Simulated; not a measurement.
**Bands by layer and vacuum level of monolayer T-CdI2**

Aim: the bands that angle-resolved photoemission would see on monolayer T-CdI2, and the vacuum level.

Program: an electronic-structure code. Level of theory: DFT, PBEsol, plane-wave PAW, default files, scalar-relativistic, in the first sound run; inputs show where later runs differ. Results are calculated unless marked as measured.

Report form: the programs' logs are mostly left out.

## 1. Set-up

The cell holds 3 atoms: 2 I and 1 Cd. Its edges and angles: a = 4.346 Å, b = 4.346 Å, c = 18.444 Å, α = 90.0°, β = 90.0°, γ = 120.0°. It derives from CdI2. How the cell was made: sheets cut from a layered crystal; 1 sheet. Regions: L1, 1 atom (1 I); L2, 1 atom (1 Cd); L3, 1 atom (1 I). Vacuum lies along c.

## 2. Relaxing the atoms

Levels and vacuum steps follow bond lengths, so the atoms are relaxed first. A dispersion term is on.

Contents of input.yaml:

```yaml
crystal:
  lattice:
    - [4.346328461, 0.0, 0.0]
    - [-2.173164231, 3.764030861, 0.0]
    - [0.0, 0.0, 18.4438929012]
  atoms:
    - { symbol: I, position: [0.333333333, 0.666666667, 0.593361334] }
    - { symbol: Cd, position: [0.0, 0.0, 0.499980657] }
    - { symbol: I, position: [0.666666667, 0.333333333, 0.406638666] }
kpoints:
  mp_grid: { grid: [6, 6, 1] }
scf:
  occupations: { method: fermi_dirac, width: 0.02 }
  n_extra_bands: 8
hamiltonian:
  xc: pbesol
  pseudopotentials: { kind: paw }
  dispersion: d3bj
output:
  forces: true
  write_potential: true
  volumetric_format: []
relax:
  f_tol: 0.03
  max_steps: 45
```

Command:

```bash
dft run input.yaml --threads 2 --pin off --max-ram 4096MiB --backend cpu --events-out ev --progress --plain --runs-dir out
```

It took 9.5 s on 2 threads of Arm Neoverse V2, shared host; peak memory 0.49 GiB; 18 s of CPU time.

Relaxation path:

```tsv
step	energy less that of the first step (eV)	largest force component (eV/Å)
1	0.0000	0.3836
2	-0.0224	0.2362
3	-0.0331	0.0274
4	-0.0331	0.0274
```

Forces are held to the 6 operations that the run works with; a distortion that breaks them can't arise in this run.

The atoms that moved most (Å):

```tsv
atom	dx	dy	dz	length
I1	0.000	0.000	-0.079	0.079
I3	0.000	0.000	0.079	0.079
```

The relaxed structure:

```cif
data_structure
_symmetry_space_group_name_H-M 'P 1'
_symmetry_Int_Tables_number 1
_cell_length_a 4.3463
_cell_length_b 4.3463
_cell_length_c 18.4439
_cell_angle_alpha 90.000
_cell_angle_beta 90.000
_cell_angle_gamma 120.000
_cell_volume 301.74
loop_
_atom_site_label
_atom_site_type_symbol
_atom_site_fract_x
_atom_site_fract_y
_atom_site_fract_z
_atom_site_occupancy
I1 I 0.33333 0.66667 0.58906 1
Cd2 Cd 0.00000 0.00000 0.49999 1
I3 I 0.66667 0.33333 0.41093 1
```

This step gave:

* free energy: -23050.8686 eV
* Fermi energy: -0.7852 eV
* symmetry operations: 6
* gap on the k-mesh: 2.573 eV
* ionisation potential, upper face: 6.493 eV
* upper vacuum level less the lowest empty level (Kohn–Sham affinity): 3.920 eV
* ionisation potential, lower face: 6.493 eV

The relaxation ends 11 meV an atom lower, with a largest force component of 0.027 eV/Å.

## 3. Layer-resolved bands, DOS and potential

The main run: bands along the zone's path, the projected DOS and the planar potential.

Contents of input.yaml:

```yaml
crystal:
  lattice:
    - [4.3463284613, 3.0e-10, 0.0]
    - [-2.1731642309, 3.7640308606, 0.0]
    - [0.0, 0.0, 18.4438929012]
  atoms:
    - { symbol: I, position: [0.3333333333, 0.6666666667, 0.5890638385] }
    - { symbol: Cd, position: [0.0, 0.0, 0.4999910077] }
    - { symbol: I, position: [0.6666666667, 0.3333333333, 0.4109258108] }
kpoints:
  mp_grid: { grid: [6, 6, 1] }
scf:
  occupations: { method: fermi_dirac, width: 0.02 }
  n_extra_bands: 8
hamiltonian:
  xc: pbesol
  pseudopotentials: { kind: paw }
output:
  forces: true
  write_potential: true
  volumetric_format: []
  efg: { contact_densities: true }
  dos:
    projected: true
    de: 0.05
    e_range: [-30, 12]
    method: { smearing: { sigma: 0.12, scheme: gaussian } }
  eigenstates:
    kpoints:
      - [0.33333333, 0.33333333, 0.0]
      - [0.31666667, 0.31666667, 0.0]
      - [0.3, 0.3, 0.0]
      - [0.28333333, 0.28333333, 0.0]
      - [0.26666667, 0.26666667, 0.0]
      - [0.25, 0.25, 0.0]
      # [... 40 more points ...]
      - [0.36666667, 0.26666667, 0.0]
      - [0.35, 0.3, 0.0]
    e_range: [-8.0, 6.0]
    unfold:
      supercell_matrix: [[1, 0, 0], [0, 1, 0], [0, 0, 1]]
      layers:
        axis: 3
        edges: [0.189765, 0.429974, 0.45331, 0.54669, 0.570026, 0.810235]
```

The job ended after 12 s (2 threads; peak memory 0.62 GiB).

This step gave:

```yaml
free_energy: -23050.2657 eV
symmetry_operations: 12
zero_of_energy: valence-band maximum
share_of_occupied_states_in_no_projected_shell: 0.0093 of the occupied states in the window
```

A(k,E), total over k along the path and E. Zero: valence-band maximum.

Values in eV⁻¹, 12 rows by 16 columns, each cell a mean:
```
0.8 1.0 1.5 2.1 2.1 2.6 3.2 3.0 2.1 1.2 0.9 0.7 0.5 0.9 1.2 0.9
0.0 0.1 0.1 0.1 0.6 0.9 0.8 0.9 0.9 0.8 0.8 0.8 0.8 0.3 0.1 0.0
0.7 0.6 0.7 0.8 0.8 0.3 0.3 0.3 0.6 0.5 0.2 0.1 0.1 0.1 0.3 0.6
0.3 0.3 0.2 0.2 0.2 0.6 0.9 0.8 0.4 0.4 0.8 0.8 0.8 0.8 0.6 0.3
0.0 0.0 0.0 0.1 0.1 0.1 0.1 0.1 0.1 0.1 0.1 0.1 0.1 0.1 0.0 0.0
0.1 0.2 0.2 0.2 0.3 0.6 0.9 0.8 0.6 0.5 0.4 0.4 0.3 0.2 0.2 0.1
1.7 1.7 2.1 2.4 2.9 3.7 3.4 3.6 3.3 2.7 1.9 1.7 1.7 1.7 1.7 1.7
1.4 1.7 1.6 1.7 1.3 0.2 0.1 0.2 0.6 1.2 1.6 1.6 1.6 1.7 1.7 1.4
1.3 1.1 0.7 0.6 0.8 0.8 0.8 0.8 0.8 0.7 0.8 0.9 0.9 0.9 1.0 1.3
0.8 0.9 0.8 0.5 0.2 0.1 0.1 0.1 0.2 0.3 0.7 0.9 0.9 0.9 0.9 0.8
0.0 0.0 0.0 0.0 0.0 0.0 0.0 0.0 0.0 0.0 0.0 0.0 0.0 0.0 0.0 0.0
0.0 0.0 0.0 0.0 0.0 0.0 0.0 0.0 0.0 0.0 0.0 0.0 0.0 0.0 0.0 0.0
```
Columns: k along the path (Å⁻¹) from 0 to 2.28; rows upwards: E (eV) from -6.41 to 6.38.

A(k,E), top over k along the path and E. Zero: valence-band maximum.

Values in eV⁻¹, 12 rows by 16 columns, each cell a mean:
```
0.21 0.26 0.40 0.58 0.58 0.64 0.74 0.71 0.55 0.36 0.25 0.22 0.16 0.24 0.31 0.22
0.01 0.02 0.02 0.04 0.15 0.25 0.20 0.23 0.24 0.22 0.21 0.21 0.22 0.09 0.02 0.01
0.17 0.16 0.16 0.17 0.16 0.08 0.08 0.06 0.13 0.12 0.04 0.02 0.02 0.02 0.07 0.17
0.07 0.07 0.06 0.04 0.04 0.14 0.18 0.17 0.08 0.09 0.18 0.20 0.20 0.20 0.16 0.07
0.01 0.01 0.01 0.01 0.02 0.02 0.03 0.02 0.02 0.02 0.02 0.02 0.02 0.02 0.01 0.01
0.04 0.06 0.07 0.07 0.10 0.20 0.31 0.26 0.21 0.18 0.15 0.12 0.11 0.07 0.05 0.04
0.53 0.53 0.67 0.80 0.94 1.18 1.11 1.15 1.04 0.85 0.59 0.53 0.53 0.55 0.54 0.53
0.44 0.50 0.47 0.50 0.39 0.07 0.04 0.05 0.19 0.37 0.49 0.48 0.48 0.49 0.50 0.45
0.37 0.30 0.20 0.13 0.18 0.19 0.19 0.19 0.18 0.16 0.21 0.26 0.27 0.27 0.29 0.36
0.18 0.18 0.17 0.11 0.05 0.03 0.03 0.03 0.04 0.07 0.16 0.19 0.20 0.19 0.18 0.18
0.01 0.01 0.01 0.01 0.01 0.01 0.01 0.01 0.01 0.01 0.01 0.01 0.01 0.01 0.01 0.01
0.00 0.00 0.00 0.00 0.00 0.00 0.00 0.00 0.00 0.00 0.00 0.00 0.00 0.00 0.00 0.00
```
Columns: k along the path (Å⁻¹) from 0 to 2.28; rows upwards: E (eV) from -6.41 to 6.38.

A(k,E), middle over k along the path and E. Zero: valence-band maximum.

Values in eV⁻¹, 12 rows by 16 columns, each cell a mean:
```
0.35 0.37 0.49 0.58 0.53 0.69 0.87 0.82 0.49 0.27 0.22 0.20 0.14 0.23 0.42 0.36
0.02 0.02 0.03 0.04 0.15 0.23 0.18 0.21 0.24 0.22 0.19 0.19 0.19 0.08 0.02 0.02
0.25 0.23 0.26 0.29 0.28 0.12 0.08 0.07 0.21 0.21 0.05 0.02 0.02 0.03 0.11 0.24
0.09 0.11 0.09 0.06 0.07 0.23 0.31 0.28 0.14 0.15 0.31 0.33 0.33 0.32 0.23 0.10
0.01 0.01 0.01 0.01 0.01 0.02 0.02 0.02 0.01 0.01 0.02 0.02 0.03 0.02 0.01 0.01
0.03 0.04 0.05 0.05 0.05 0.09 0.14 0.12 0.09 0.07 0.07 0.06 0.06 0.05 0.04 0.03
0.38 0.35 0.38 0.43 0.51 0.65 0.58 0.62 0.59 0.51 0.39 0.35 0.35 0.35 0.36 0.38
0.27 0.38 0.42 0.43 0.29 0.05 0.03 0.03 0.14 0.28 0.35 0.37 0.39 0.41 0.39 0.27
0.38 0.27 0.18 0.20 0.30 0.32 0.32 0.32 0.32 0.26 0.22 0.23 0.22 0.23 0.26 0.37
0.31 0.31 0.29 0.18 0.08 0.05 0.05 0.05 0.06 0.12 0.27 0.31 0.32 0.32 0.31 0.31
0.01 0.01 0.01 0.01 0.01 0.01 0.01 0.01 0.01 0.01 0.01 0.01 0.02 0.02 0.01 0.01
0.00 0.00 0.00 0.00 0.00 0.00 0.00 0.00 0.00 0.00 0.00 0.00 0.00 0.00 0.00 0.00
```
Columns: k along the path (Å⁻¹) from 0 to 2.28; rows upwards: E (eV) from -6.41 to 6.38.

Peaks of A(k,E) at the labelled points: for each region the eleven nearest the zero at most, each over 6 % of that point's highest, and the highest may be left out; weight and spread sum the levels within three half widths or 0.3 eV, so near peaks share levels. Peaks of the spectral function, the first 40 of 56 rows:

```tsv
point	weight on	E (eV)	A (1/eV)	weight near the peak	rms spread of levels (eV)
K	total	-3.63	3.204	1	0
K	total	-2.23	6.578	2	0
K	total	-1.81	3.554	1	0
K	total	-0.39	6.406	2	0
K	total	3.31	3.189	1	0
K	top	-3.63	0.66	0.205	0
K	top	-2.23	1.793	0.541	0
K	top	-1.81	1.206	0.348	0
K	top	-0.39	2.011	0.628	0
K	top	3.31	0.833	0.261	0
K	middle	-3.63	1.195	0.375	0
K	middle	-2.23	1.924	0.596	0
K	middle	-1.83	0.436	0.1	0
K	middle	-0.39	1.453	0.454	0
K	middle	3.31	1.178	0.37	0
Γ	total	-3.03	3.199	1	0
Γ	total	-0.53	4.47	3	0.11
Γ	total	-0.31	7.567	5	0.194
Γ	total	-0.05	7.232	4	0.139
Γ	total	2.79	3.196	1	0
Γ	total	4.35	3.237	1	0
Γ	total	6.13	11.45	4	0.038
Γ	top	-3.03	0.758	0.236	0
Γ	top	-0.53	1.367	0.966	0.107
Γ	top	-0.31	2.527	1.637	0.19
Γ	top	-0.05	2.422	1.346	0.139
Γ	top	2.79	0.673	0.21	0
Γ	top	4.35	0.851	0.263	0
Γ	top	6.15	2.525	0.926	0.043
Γ	middle	-3.03	1.347	0.423	0
Γ	middle	-0.55	0.983	0.513	0.117
Γ	middle	-0.33	1.054	0.815	0.211
Γ	middle	-0.05	1.091	0.56	0.138
Γ	middle	2.79	1.159	0.365	0
Γ	middle	4.35	0.764	0.235	0
Γ	middle	6.11	3.366	1.085	0.019
M	total	-3.71	3.22	1	0
M	total	-2.71	3.258	1	0
M	total	-1.33	5.237	2	0.048
M	total	-0.25	4.259	2	0.077
```

The DOS has structure finer than the step of the table below, so its rows give means over 1 eV, whole bins alone (the curve runs from -13.6 to 7.37 eV). Peaks (eV: height): total -11.2: 12.2, -7.2: 30.3, 6.5: 8.67, 7.1: 8.61; I 5p -2.4: 3.10, -1.8: 4.64, -1.2: 6.54, -0.4: 7.58; Cd 4d -7.2: 29.7; I 5s -11.2: 11.7; Cd 5s -11.7: 0.223, -3.6: 1.49, 3.1: 1.70.

* holds the states left over by the projection beside any projected weight of its own. DOS against E, zero at the valence-band maximum; means over each step; values in states/eV/cell:

```tsv
E (eV)	total	I 5p	Cd 4d	I 5s	Cd 5s	Cd 5p*
-13	0	0	0	0	0	0
-12	0.718	0.00665	0.00276	0.633	0.0752	7.0e-4
-11	3.28	0.0132	0.0896	3.13	0.0440	0.00555
-10	0	0	0	0	0	0
-9	0	0	0	0	0	0
-8	0.174	0.00502	0.169	4.7e-4	4.0e-5	1.7e-4
-7	9.83	0.155	9.57	0.0869	0.00429	0.00636
-6	0	0	0	0	0	0
-5	0	0	0	0	0	0
-4	0.886	0.517	0.00978	0.0166	0.337	0.00536
-3	1.53	1.06	0.0121	0.0702	0.357	0.0226
-2	2.43	2.30	0.0218	0.00631	0.00758	0.0901
-1	3.51	3.36	0.0341	0.00543	0.00837	0.0982
0	3.65	3.55	0.0804	9.5e-4	0.00196	0.0200
1	0	0	0	0	0	0
2	0.0423	0.0151	7.7e-5	3.5e-4	0.0229	0.00381
3	1.90	0.722	0.00171	0.0379	0.974	0.166
4	0.106	0.0219	3.6e-5	0.00156	0.0279	0.0546
5	0.839	0.0201	5.5e-5	0.00259	0.0212	0.795
6	3.51	0.0824	4.4e-4	0.00288	0.0276	3.40
```

Sums over each group's atoms; a table of it gives point samples, which can step over narrow peaks. DOS of the group against E, zero at the valence-band maximum; values in states/eV:

```tsv
E (eV)	layer 2: Cd 4d	layer 1: I 5p	layer 3: I 5p	layer 1: I 5s	layer 3: I 5s	layer 2: Cd 5s
-13	0	0	0	0	0	0
-12	6.6e-5	3.5e-4	3.5e-4	0.0403	0.0403	0.0146
-11	0.0419	0.00167	0.00167	0.620	0.620	0.00444
-10	0	0	0	0	0	0
-9	0	0	0	0	0	0
-8	0	0	0	0	0	0
-7	9.24	0.0627	0.0627	0.0816	0.0816	0.00608
-6	0	0	0	0	0	0
-5	0	0	0	0	0	0
-4	3.8e-4	0.00599	0.00599	1.4e-4	1.4e-4	0.00742
-3	0.0138	0.380	0.380	0.0472	0.0472	0.328
-2	0.0152	0.669	0.669	0.00161	0.00161	0.00470
-1	0.00595	0.444	0.444	6.3e-4	6.3e-4	0.00241
0	0.0902	1.72	1.72	9.5e-5	9.5e-5	2.0e-4
1	0	0	0	0	0	0
2	0	0	0	0	0	0
3	0.00243	0.514	0.514	0.0146	0.0146	1.36
4	0	0	0	0	0	1.9e-6
5	4.8e-5	0.0131	0.0131	0.00229	0.00229	0.0242
6	4.2e-4	0.0575	0.0575	0.00319	0.00319	0.0736
7	7.7e-4	0.0641	0.0641	4.6e-4	4.6e-4	0.0114
```

This run's widths, added to any smearing of the DOS itself: Gaussian 0.6 eV, Lorentzian 0.05 eV plus 0.08 an eV of depth. Intensity against binding energy, zero at the valence-band maximum; values in % of the maximum within 13 eV:

```tsv
binding energy (eV)	21.2 eV	40.8 eV	400 eV	1486.7 eV	8047.8 eV
-1	1.21	0.296	0.376	0.536	1.56
0	65.4	4.97	8.60	16.6	65.5
1	54.6	3.77	6.86	13.6	55.1
2	40.0	3.01	5.31	10.3	41.2
3	19.6	2.12	3.71	6.59	27.5
4	8.31	2.01	2.79	4.12	14.2
5	0.890	3.09	3.20	3.36	4.22
6	0.380	10.9	11.0	11.1	10.1
7	-	89.1	89.1	89.1	73.3
8	-	26.5	26.6	26.7	23.5
9	-	4.73	5.01	5.30	8.18
10	-	2.09	2.97	3.83	14.9
11	-	2.10	6.54	10.9	67.9
12	-	1.20	3.87	6.49	40.8
13	-	0.554	1.12	1.68	8.95
```

Maxima picked by a test of local sharpness, so broad peaks and shoulders can be missing; peaks within 0.45 eV of a curve's cut are left out. Valence peaks, by row:

```tsv
photon energy (eV)	binding energy (eV)	height (% of the maximum within 13 eV)	main shell	its share (%)
21.2	3.356	19.95	I 5p	98.95
21.2	1.306	57.87	I 5p	99.38
21.2	0.3559	100	I 5p	98.95
40.8	7.206	100	Cd 4d	99.85
40.8	0.3559	7.304	I 5p	73.67
400	11.31	7.384	I 5s	77.41
400	7.206	100	Cd 4d	99.47
400	3.406	4.239	I 5p	51.11
400	0.3559	12.86	I 5p	84.76
1487	11.31	12.53	I 5s	86.07
1487	7.206	100	Cd 4d	98.94
1487	3.406	7.394	I 5p	61.94
1487	1.306	14.32	I 5p	93.59
1487	0.3559	25.05	I 5p	92.02
8048	11.31	80.3	I 5s	97.18
8048	7.206	82.04	Cd 4d	92.59
8048	3.406	31.55	I 5p	61.67
8048	1.306	58.54	I 5p	97.25
8048	0.3559	100	I 5p	97.94
```

From the valence-band maximum. Planar mean, electrostatic potential against z:

z (Å), planar mean, electrostatic potential (eV) and a bar from the least value:
```
      0.0       6.49 ##############################
      0.5       6.49 ##############################
      1.0       6.49 ##############################
      1.5       6.49 ##############################
      2.0       6.49 ##############################
      2.5       6.49 ##############################
      3.0       6.49 ##############################
      3.5       6.49 ##############################
      4.0       6.49 ##############################
      4.5       6.49 ##############################
      5.0       6.47 ##############################
      5.5       6.39 ##############################
      6.0       6.02 ############################
      6.5       4.42 #######################
      7.0       0.82 ##########
      7.5       0.52 ########
      8.0      -0.71 ####
      8.5      -1.16 ##
      9.0      -1.81 
      9.5      -1.69 
     10.0      -1.18 ##
     10.5      -0.55 #####
     11.0       0.50 ########
     11.5       1.04 ##########
     12.0       4.72 ########################
     12.5       6.10 #############################
     13.0       6.41 ##############################
     13.5       6.47 ##############################
     14.0       6.49 ##############################
     14.5       6.49 ##############################
     15.0       6.49 ##############################
     15.5       6.49 ##############################
     16.0       6.49 ##############################
     16.5       6.49 ##############################
     17.0       6.49 ##############################
     17.5       6.49 ##############################
     18.0       6.49 ##############################
```

Broadened DOS, unweighted empty DOS against E, zero at the valence-band maximum; read off at these points:

```tsv
E (eV)	broadened DOS, unweighted empty DOS (states/eV/cell)
-0.93	0
-0.63	0
-0.43	0
-0.13	0
-0.03	0
0.17	0
0.37	0
0.67	0
0.97	0
1.17	0
1.47	5.9e-5
1.77	0.00305
1.97	0.0220
2.27	0.178
2.57	0.677
2.77	1.29
3.07	2.22
3.17	2.28
3.27	2.16
3.57	1.03
3.87	0.198
4.07	0.0782
4.37	0.116
4.67	0.354
4.87	0.771
5.17	1.24
5.47	1.39
5.67	2.10
5.97	3.37
6.27	4.38
6.47	4.92
6.77	4.98
```

The spectra weight each projected shell by its atomic cross section (Dirac–Hartree–Slater) and angular factor, for linear light with the analyser at 54.7° from the polarisation. Broadening, on top of any smearing of the DOS itself: a Gaussian of 0.6 eV and a Lorentzian of 0.05 eV plus 0.08 times the binding energy (full widths), Fermi edge at 77 K. Each atom is damped by exp[−depth/(λ cos θ)], θ = 60° from the normal, λ from the universal curve. Curves are cut 10 eV under the photon energy, above any shell that the free atom's threshold puts out of reach, or at the lower edge of the window: 6.1 eV at 21.2 eV, 13.7 eV at 40.8 eV, 13.7 eV at 400 eV, 13.7 eV at 1486.7 eV and 13.7 eV at 8047.8 eV. A star in tables and legends marks shells that hold the states left over by the projection (0.9 % of the filled ones), a stand-in for orbitals that the files don't project on. Dipole terms alone, which is rough above 3 keV; no background, satellites or final-state effects.

Share of each shell in the spectrum's area (%), by photon energy:

```tsv
shell	21.2 eV	40.8 eV	400 eV	1486.7 eV	8047.8 eV
I 5s	0.0	0.6	6.3	10.0	32.3
I 5p	99.1	7.0	12.5	22.1	42.0
Cd 5s	0.0	0.1	0.5	0.8	2.5
Cd 4d	0.7	92.3	80.7	67.1	23.1
```

Cross sections used, in Mb an electron:

```tsv
shell	21.2 eV	40.8 eV	400 eV	1486.7 eV	8047.8 eV
I 5s	-	0.050	0.0081	9.6e-4	3.8e-5
I 5p	1.9	0.19	0.0057	7.5e-4	1.8e-5
Cd 5s	0.0084	0.029	0.0032	3.6e-4	1.4e-5
Cd 4d	0.96	3.6	0.043	0.0026	1.1e-5
```

Regions along c: top from 10.5 to 14.9 Å, middle from 8.4 to 10.1 Å.

States with weight above 0.08 nearest the zero at K of the zone, within the window kept, -3.7 to 6.4 eV (levels that the program groups as degenerate share a row):

```tsv
E (eV)	weight, total	weight, top	weight, middle
-3.63	1.00	0.20	0.38
-2.22	2.00	0.54	0.60
-1.81	1.00	0.35	0.10
-0.39	2.00	0.63	0.45
3.31	1.00	0.26	0.37
```

States with weight above 0.08 nearest the zero at Γ of the zone, within the window kept, -3.7 to 6.4 eV (levels that the program groups as degenerate share a row):

```tsv
E (eV)	weight, total	weight, top	weight, middle
-3.03	1.00	0.24	0.42
-0.55	1.00	0.29	0.26
-0.32	2.00	0.67	0.26
-0.04	2.00	0.67	0.30
2.80	1.00	0.21	0.36
4.36	1.00	0.26	0.23
6.12	2.00	0.32	0.98
6.13	1.00	0.25	0.05
6.21	1.00	0.35	0.05
```

States with weight above 0.08 nearest the zero at M of the zone, within the window kept, -3.7 to 6.4 eV (levels that the program groups as degenerate share a row):

```tsv
E (eV)	weight, total	weight, top	weight, middle
-3.71	1.00	0.22	0.37
-2.70	1.00	0.29	0.23
-1.38	1.00	0.29	0.21
-1.28	1.00	0.30	0.27
-0.27	1.00	0.28	0.29
-0.12	1.00	0.36	0.11
2.57	1.00	0.23	0.39
5.17	1.00	0.28	0.24
```

The largest force component on a free atom is 0.016 eV/Å, so the atoms are at rest for these settings too.

## 4. With spin–orbit coupling

This step: DFT, PBEsol, plane-wave PAW, default files, with spin-orbit coupling.

Spin–orbit coupling splits and shifts levels of heavy atoms, so the bands are solved again with spinors.

Contents of input.yaml:

```yaml
crystal:
  lattice:
    - [4.3463284613, 3.0e-10, 0.0]
    - [-2.1731642309, 3.7640308606, 0.0]
    - [0.0, 0.0, 18.4438929012]
  atoms:
    - { symbol: I, position: [0.3333333333, 0.6666666667, 0.5890638385] }
    - { symbol: Cd, position: [0.0, 0.0, 0.4999910077] }
    - { symbol: I, position: [0.6666666667, 0.3333333333, 0.4109258108] }
kpoints:
  mp_grid: { grid: [6, 6, 1] }
  band_path:
    path:
      - [0.3333333333333, 0.3333333333333, 0.0]
      - [0.0, 0.0, 0.0]
      - [0.5, 0.0, 0.0]
      - [0.3333333333333, 0.3333333333333, 0.0]
    npoints: 20
scf:
  occupations: { method: fermi_dirac, width: 0.02 }
  n_extra_bands: 16
hamiltonian:
  xc: pbesol
  pseudopotentials: { kind: paw_fr }
output:
  forces: true
  write_potential: true
  volumetric_format: []
  fatbands: true
magnetization:
  noncollinear: true
  spin_orbit: true
```

Elapsed: 2.8 min, on 2 threads; peak memory 1.6 GiB; 5.6 min of CPU time.

Numbers from this step:

* free energy: -23058.8645 eV
* Fermi energy: -0.6348 eV
* gap on the k-mesh: 2.296 eV
* gap on the path: 2.296 eV
* least direct gap on the path: 2.461 eV
* valence top on path: 0 eV
* ionisation potential, upper face: 6.181 eV
* upper vacuum level less the lowest empty level (Kohn–Sham affinity): 3.885 eV
* ionisation potential, lower face: 6.181 eV

The electronic bands at the labelled points (eV, zero at the valence-band maximum; v1 is the highest filled band, c1 the lowest empty one):

```tsv
point	v4	v3	v2	v1	c1	c2
K	-0.74	-0.74	-0.56	-0.56	3.02	3.02
halfway	-0.70	-0.70	-0.32	-0.32	3.09	3.09
Γ	-0.26	-0.26	0.00	0.00	2.53	2.53
halfway	-0.74	-0.74	-0.16	-0.16	2.94	2.94
M	-0.87	-0.87	-0.17	-0.17	2.30	2.30
halfway	-0.82	-0.82	-0.38	-0.38	2.74	2.74
K	-0.74	-0.74	-0.56	-0.56	3.02	3.02
```

Side by side:

```tsv
quantity	this run	base run	difference
ionisation potential, upper face (eV)	6.181	6.4932	-0.312
upper vacuum level less the lowest empty level (Kohn–Sham affinity) (eV)	3.8849	3.9204	-0.0355
gap on the k-mesh (eV)	2.2961	2.5728	-0.277
```

One result that differs is the gap on the k-mesh, 2.30 eV against 2.57 eV.

[end of part 1 of 2]

[Logs are printed without paths, hosts, clocks, repeated set-up lines and the standing remarks that a program may print on its own settings, such as how far it seeks lower states.]

[Hosts, paths, dates, database ids (printed as entryN), source tags and the programs' standing remarks are cut or masked in the printed files.]

[Maps of the electrostatic potential energy from the program leave out the sawtooth potential of an applied field or a dipole correction, so their vacuum need not be flat; work functions include it.]
